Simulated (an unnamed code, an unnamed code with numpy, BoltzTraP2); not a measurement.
# GaP: gap and masses at several levels of theory, part 2 of 2

Wanted: gap, extrema and masses of GaP under several levels of theory at one cell.

unnamed code; DFT LDA, scalar-relativistic, plane waves, PAW (the session's first sound run).

So far, gap on the ground-state mesh (eV): step 2 (the cell as tabulated, LDA) 1.49; step 3 (smearing width 0.01 eV, other band count, LDA) 1.49; step 4 (PBE, smearing width 0.01 eV) 1.64; step 6 (PBEsol, smearing width 0.01 eV) 1.51; step 8 (r2SCAN, cutoff 500 eV, smearing width 0.01 eV) 1.89.

### 10. Self-consistent run, LDA with spin–orbit coupling

This step: DFT LDA, spin-orbit coupling, plane waves, PAW (unnamed code).

File input.yaml:

```yaml
crystal:
  lattice:
    - [0.0, 2.72525, 2.72525]
    - [2.72525, 0.0, 2.72525]
    - [2.72525, 2.72525, 0.0]
  atoms:
    - { symbol: Ga, position: [0.0, 0.0, 0.0] }
    - { symbol: P, position: [0.75, 0.75, 0.75] }
kpoints:
  mp_grid: { grid: [8, 8, 8] }
hamiltonian:
  xc: lda
  pseudopotentials: { kind: paw_fr }
scf:
  occupations: { method: gaussian, width: 0.01 }
output:
  forces: true
  stress: true
  eigenvalues: true
  populations: true
  write_density: true
  write_potential: true
  elf: true
  volumetric_format: npy
magnetization:
  noncollinear: true
  spin_orbit: true
```

The run is started by

```bash
dft run input.yaml --threads 4 --pin off --max-ram 9216MiB --backend cpu --events-out ev --progress --plain --runs-dir out
```

Numbers of over 12 decimals in the logs are rounded to 6 here.

Output:

```text
[...]
non-collinear run that drives no moment, with spin-orbit: no starting moment large enough to seed its density (crystal.atoms[].spin), no starting occupations that ask for one, no magnetisation constraint and no magnetic field, so the semilocal B_xc is pinned to zero
Crystal: 2 atoms, lattice volume = 40.481 Å³
Basis set: ecut = 420 eV, 749 PW (Γ)
[...]
k-point 2: bands = [... 14 lower, 6.1340, 6.1340, 6.2003, 6.2047, 8.8281, 8.8281, 11.4378, 11.4378, ... 4 higher]
  k-point 28: bands = [... 14 lower, 3.2084, 3.2277, 3.3417, 3.3931, 11.4269, 11.4309, 11.5886, 11.6179, ... 4 higher]
--- Löwdin populations: 2 sites ---
  site symbol       q [e]
     0     Ga     12.9941
     1      P      4.9561
  spilling = 0.002765 (of n_electrons = 18.000000)
[key lines of the parts left out:]
SCF converged after 7 iterations
Magnetization: |M| = 0.0000 μB,  M = (+0.0000, +0.0000, +0.0000) μB
Free energy (F): -4433.830789 eV
Fermi energy:    7.600719 eV
P = ⅓ Tr σ = -2.7645 GPa (-27.645 kbar)
```

The job ended after 3.3 s (4 threads of Arm Neoverse V1, shared host; peak memory 0.46 GiB).

Numbers from this step:

- free energy: -4433.8308 eV
- pressure: -2.764 GPa
- energy per atom: -2216.9154 eV
- gap on the ground-state mesh: 1.461 eV
- direct gap on the ground-state mesh: 1.580 eV

For the gap on the ground-state mesh, step 4 gave 1.64 eV; this run, with LDA spin-orbit, gives 1.46 eV.

### 11. Curvature at the band edges, LDA with spin–orbit coupling

input.yaml, the sections that differ from step 10:

```yaml
scf:
  occupations: { method: gaussian, width: 0.01 }
  n_extra_bands: 16
output:
  eigenvalues: true
  eigenstates:
    kpoints:
      - [0.0, 0.42647581, 0.42647581]
      - [0.0, 0.429945706, 0.429945706]
      - [0.003469896, 0.42647581, 0.429945706]
      - [0.003469896, 0.429945706, 0.42647581]
      - [0.002453587, 0.428929397, 0.431382984]
      - [-0.002453587, 0.428929397, 0.42647581]
      - [0.002453587, 0.431382984, 0.428929397]
      - [-0.002453587, 0.42647581, 0.428929397]
      [... 204 more points cut here ...]
checkpoint:
  read: start.run
  write: ck
  compress: false
  write_wavefunctions: false
  write_every: 100000
# crystal, kpoints, hamiltonian, magnetization: as in step 10
```

Output:

```text
[...]
Crystal: 2 atoms, lattice volume = 40.481 Å³
Basis set: ecut = 420 eV, 749 PW (Γ)
Bands: 34, of which v1, the nominal top of the filled ones, is band 18 counted from 1 (17 counted from 0)
Symmetry: 24 space group operations + 24 with time reversal
[...]
k-points: 29 of 512 (time reversal used)
Projection manifold: j_resolved (fully-relativistic pseudo-atomic orbitals)
[...]
k-point 0: bands = [... 14 lower, 6.8701, 6.8701, 6.8701, 6.8701, 8.4503, 8.4503, 10.5107, 10.5107, ... 12 higher]
  k-point 1: bands = [... 14 lower, 6.5749, 6.5749, 6.6359, 6.6395, 9.1197, 9.1197, 10.9114, 10.9114, ... 12 higher]
  k-point 2: bands = [... 14 lower, 6.1341, 6.1341, 6.2004, 6.2048, 8.8282, 8.8282, 11.4379, 11.4379, ... 12 higher]
  k-point 28: bands = [... 14 lower, 3.2085, 3.2278, 3.3418, 3.3931, 11.4270, 11.4310, 11.5887, 11.6180, ... 12 higher]
[key lines of the parts left out:]
SCF converged after 3 iterations
Magnetization: |M| = 0.0000 μB,  M = (+0.0000, +0.0000, +0.0000) μB
Free energy (F): -4433.830789 eV
Fermi energy:    7.600778 eV
```

It took 15 s on 4 threads; peak memory 0.52 GiB; 60 s of CPU time.

Numbers from this step:

| Quantity | Value |
| --- | --- |
| gap | 1.409 eV |
| valence splittings | 0.0891 eV below the top, at the valence-band maximum |
| split-off energy at Γ | 0.0891 eV |
| least direct gap at the extrema | 1.580 eV |

Principal masses from central differences at 0.008 and 0.03 1/Å; none where several bands meet, where no mass tensor could be fitted or where the gap at the point is too small for a parabola. Band extrema:

| band | point | k1 | k2 | k3 | valleys in the zone | degeneracy | E - E_VBM (eV) | direct gap there (eV) | m1 (m_e) | m2 (m_e) | m3 (m_e) | DOS mass of one valley (m_e) | conductivity mass (m_e) | non-parabolicity (1/eV) |
| --- | --- | --- | --- | --- | --- | --- | --- | --- | --- | --- | --- | --- | --- | --- |
| conduction | Γ-X 0.85 | 0 | 0.4265 | 0.4265 | 6 | 2 | 1.409 | 4.044 | 0.224 | 0.224 | 1.06 | 0.376 | 0.304 | - |
| conduction | L | 0 | 0 | -0.5 | 4 | 2 | 1.471 | 2.594 | 0.129 | 0.129 | 1.8 | 0.31 | 0.187 | - |
| conduction | Γ | 0 | 0 | 0 | 1 | 2 | 1.58 | 1.58 | 0.103 | 0.103 | 0.103 | 0.103 | 0.103 | 0.089 |
| valence | Γ | 0 | 0 | 0 | 1 | 4 | 0 | 1.58 | - | - | - | - | - | - |

The gap goes from 1.44 eV at the first level to 1.41 eV, with spin–orbit coupling as the only change.

### 12. Ground state, r2SCAN with spin–orbit coupling

The same cell under r2SCAN with spin–orbit coupling, with the cutoff that its files recommend.

This step: DFT r2SCAN, spin-orbit coupling, plane waves, PAW (unnamed code).

input.yaml, the sections that differ from step 11:

```yaml
hamiltonian:
  xc: r2scan
  pseudopotentials: { kind: paw_fr }
scf:
  occupations: { method: gaussian, width: 0.01 }
output:
  forces: true
  stress: true
  eigenvalues: true
  populations: true
# crystal, kpoints, magnetization: as in step 11
# checkpoint: removed
```

Output:

```text
[...]
Crystal: 2 atoms, lattice volume = 40.481 Å³
Basis set: ecut = 500 eV, 965 PW (Γ), exchange–correlation on 120×120×120 points (64 copies of the dense FFT grid, shifted against one another)
Bands: 26, of which v1, the nominal top of the filled ones, is band 18 counted from 1 (17 counted from 0)
[...]
k-point 2: bands = [... 14 lower, 6.1757, 6.1757, 6.2362, 6.2407, 9.4446, 9.4446, 11.9219, 11.9219, ... 4 higher]
  k-point 28: bands = [... 14 lower, 3.1772, 3.1945, 3.3327, 3.3814, 11.9306, 11.9340, 12.1822, 12.2088, ... 4 higher]
--- Löwdin populations: 2 sites ---
  site symbol       q [e]
     0     Ga     12.9274
     1      P      5.0185
  spilling = 0.003002 (of n_electrons = 18.000000)
[key lines of the parts left out:]
SCF converged after 7 iterations
Magnetization: |M| = 0.0000 μB,  M = (+0.0000, +0.0000, +0.0000) μB
Free energy (F): -4547.768588 eV
Fermi energy:    7.860164 eV
P = ⅓ Tr σ = 0.0301 GPa (0.301 kbar)
```

The job ended after 5.8 s (4 threads; peak memory 0.62 GiB).

Numbers from this step:

```
free energy                         : -4547.7686 eV
pressure                            : 0.03013 GPa
energy per atom                     : -2273.8843 eV
gap on the ground-state mesh        : 1.868 eV
direct gap on the ground-state mesh : 2.340 eV
```

For the gap on the ground-state mesh, step 8 gave 1.89 eV; this run, with r2SCAN spin-orbit, gives 1.87 eV.

### 13. Curvature at the band edges, r2SCAN with spin–orbit coupling

input.yaml, the sections that differ from step 12:

```yaml
scf:
  occupations: { method: gaussian, width: 0.01 }
  n_extra_bands: 16
output:
  eigenvalues: true
  eigenstates:
    kpoints:
      - [0.0, 0.425077109, 0.425077109]
      - [0.0, 0.428547005, 0.428547005]
      - [0.003469896, 0.425077109, 0.428547005]
      - [0.003469896, 0.428547005, 0.425077109]
      - [0.002453587, 0.427530696, 0.429984283]
      - [-0.002453587, 0.427530696, 0.425077109]
      - [0.002453587, 0.429984283, 0.427530696]
      - [-0.002453587, 0.425077109, 0.427530696]
      [... 204 more points cut here ...]
checkpoint:
  read: start.run
  write: ck
  compress: false
  write_wavefunctions: false
  write_every: 100000
# crystal, kpoints, hamiltonian, magnetization: as in step 12
```

Output:

```text
[...]
Crystal: 2 atoms, lattice volume = 40.481 Å³
Basis set: ecut = 500 eV, 965 PW (Γ), exchange–correlation on 120×120×120 points (64 copies of the dense FFT grid, shifted against one another)
Bands: 34, of which v1, the nominal top of the filled ones, is band 18 counted from 1 (17 counted from 0)
Symmetry: 24 space group operations + 24 with time reversal
[...]
k-point 0: bands = [... 14 lower, 6.9263, 6.9263, 6.9263, 6.9263, 9.2659, 9.2659, 10.9623, 10.9623, ... 12 higher]
  k-point 1: bands = [... 14 lower, 6.6317, 6.6317, 6.6871, 6.6908, 9.7926, 9.7926, 11.3783, 11.3783, ... 12 higher]
  k-point 2: bands = [... 14 lower, 6.1757, 6.1757, 6.2362, 6.2408, 9.4446, 9.4446, 11.9219, 11.9219, ... 12 higher]
  k-point 28: bands = [... 14 lower, 3.1772, 3.1945, 3.3328, 3.3814, 11.9307, 11.9340, 12.1822, 12.2088, ... 12 higher]
[key lines of the parts left out:]
SCF converged after 3 iterations
Magnetization: |M| = 0.0000 μB,  M = (+0.0000, +0.0000, +0.0000) μB
Free energy (F): -4547.768588 eV
Fermi energy:    7.860188 eV
```

It took 27 s on 4 threads; peak memory 0.72 GiB.

Numbers from this step:

* gap: 1.817 eV
* valence splittings: 0.0812 eV below the top, at the valence-band maximum
* split-off energy at Γ: 0.0812 eV
* least direct gap at the extrema: 2.340 eV

Principal masses from central differences at 0.008 and 0.03 1/Å; none where several bands meet, where no mass tensor could be fitted or where the gap at the point is too small for a parabola. Band extrema:

| band | point | k1 | k2 | k3 | valleys in the zone | degeneracy | E - E_VBM (eV) | direct gap there (eV) | m1 (m_e) | m2 (m_e) | m3 (m_e) | DOS mass of one valley (m_e) | conductivity mass (m_e) | non-parabolicity (1/eV) |
| --- | --- | --- | --- | --- | --- | --- | --- | --- | --- | --- | --- | --- | --- | --- |
| conduction | Γ-X 0.85 | 0 | 0.4251 | 0.4251 | 6 | 2 | 1.817 | 4.537 | 0.225 | 0.225 | 1.02 | 0.373 | 0.305 | - |
| conduction | L | 0 | 0 | -0.5 | 4 | 2 | 2.017 | 3.182 | 0.14 | 0.14 | 1.75 | 0.324 | 0.201 | - |
| conduction | Γ | 0 | 0 | 0 | 1 | 2 | 2.34 | 2.34 | 0.132 | 0.132 | 0.132 | 0.132 | 0.132 | - |
| valence | Γ | 0 | 0 | 0 | 1 | 4 | 0 | 2.34 | - | - | - | - | - | - |

The gap goes from 1.44 eV at the first level to 1.82 eV.

### 14. The levels side by side

This step: a comparison of the levels above (unnamed code with numpy post-processing).

Conductivity masses. Electrons: from the curvature at the edge. Holes: thermal values at 300 K, over all valleys and branches. CPU times add up the ground-state, band and mass runs of each level on shared hosts; where the first level's ground state is a relaxation, they do not compare like with like.

| level | gap (eV) | VBM | CBM | electron conductivity mass (mₑ) | hole conductivity mass (mₑ) | CPU (s) |
| --- | --- | --- | --- | --- | --- | --- |
| LDA, PAW | 1.438 | Γ | Γ–X at 0.85 | 0.304 | 0.406 | 35 |
| PBE, PAW | 1.592 | Γ | Γ–X at 0.85 | 0.31 | 0.432 | 32 |
| PBEsol, PAW | 1.464 | Γ | Γ–X at 0.86 | 0.308 | 0.422 | 33 |
| r2SCAN, PAW | 1.843 | Γ | Γ–X at 0.85 | 0.304 | 0.443 | 54 |
| LDA, spin-orbit coupling, PAW | 1.409 | Γ | Γ–X at 0.85 | 0.304 | 0.492 | 152 |
| r2SCAN, spin-orbit coupling, PAW | 1.817 | Γ | Γ–X at 0.85 | 0.305 | 0.489 | 267 |

### 15. Results

* LDA, PAW: gap 1.44 eV, Γ to Γ–X at 0.85, electron conductivity mass 0.304 mₑ
* PBE, PAW: gap 1.59 eV, Γ to Γ–X at 0.85, electron conductivity mass 0.31 mₑ
* PBEsol, PAW: gap 1.46 eV, Γ to Γ–X at 0.86, electron conductivity mass 0.308 mₑ
* r2SCAN, PAW: gap 1.84 eV, Γ to Γ–X at 0.85, electron conductivity mass 0.304 mₑ
* LDA, spin-orbit coupling, PAW: gap 1.41 eV, Γ to Γ–X at 0.85, electron conductivity mass 0.304 mₑ
* r2SCAN, spin-orbit coupling, PAW: gap 1.82 eV, Γ to Γ–X at 0.85, electron conductivity mass 0.305 mₑ

**Reading.** The electron mass moves less than the gap (0.30 to 0.31 mₑ), so the choice among these levels matters little for it. At the common cell the levels leave pressures from -2.8 to 2.5 GPa; each relaxed on its own would give another gap. Spin–orbit coupling changes the gap by -0.03 eV. The widest gap comes from a level without spin–orbit coupling, which acts on the edges that have heavy-atom p or d character. Every level here is semilocal, and such functionals tend to give gaps that are too small, so their spread is no measure of the error. All levels share one cell, so the differences come from the level of theory, with the cutoffs and files that go with it.

[Launcher and loader lines and one remark on files are left out of these logs.]

[Logs are printed without paths, hosts, clocks, repeated set-up lines and the standing remarks that a program may print on its own settings, such as how far it seeks lower states.]

[Hosts, paths, dates, database ids (printed as entryN), source tags and the programs' standing remarks are cut or masked in the printed files.]
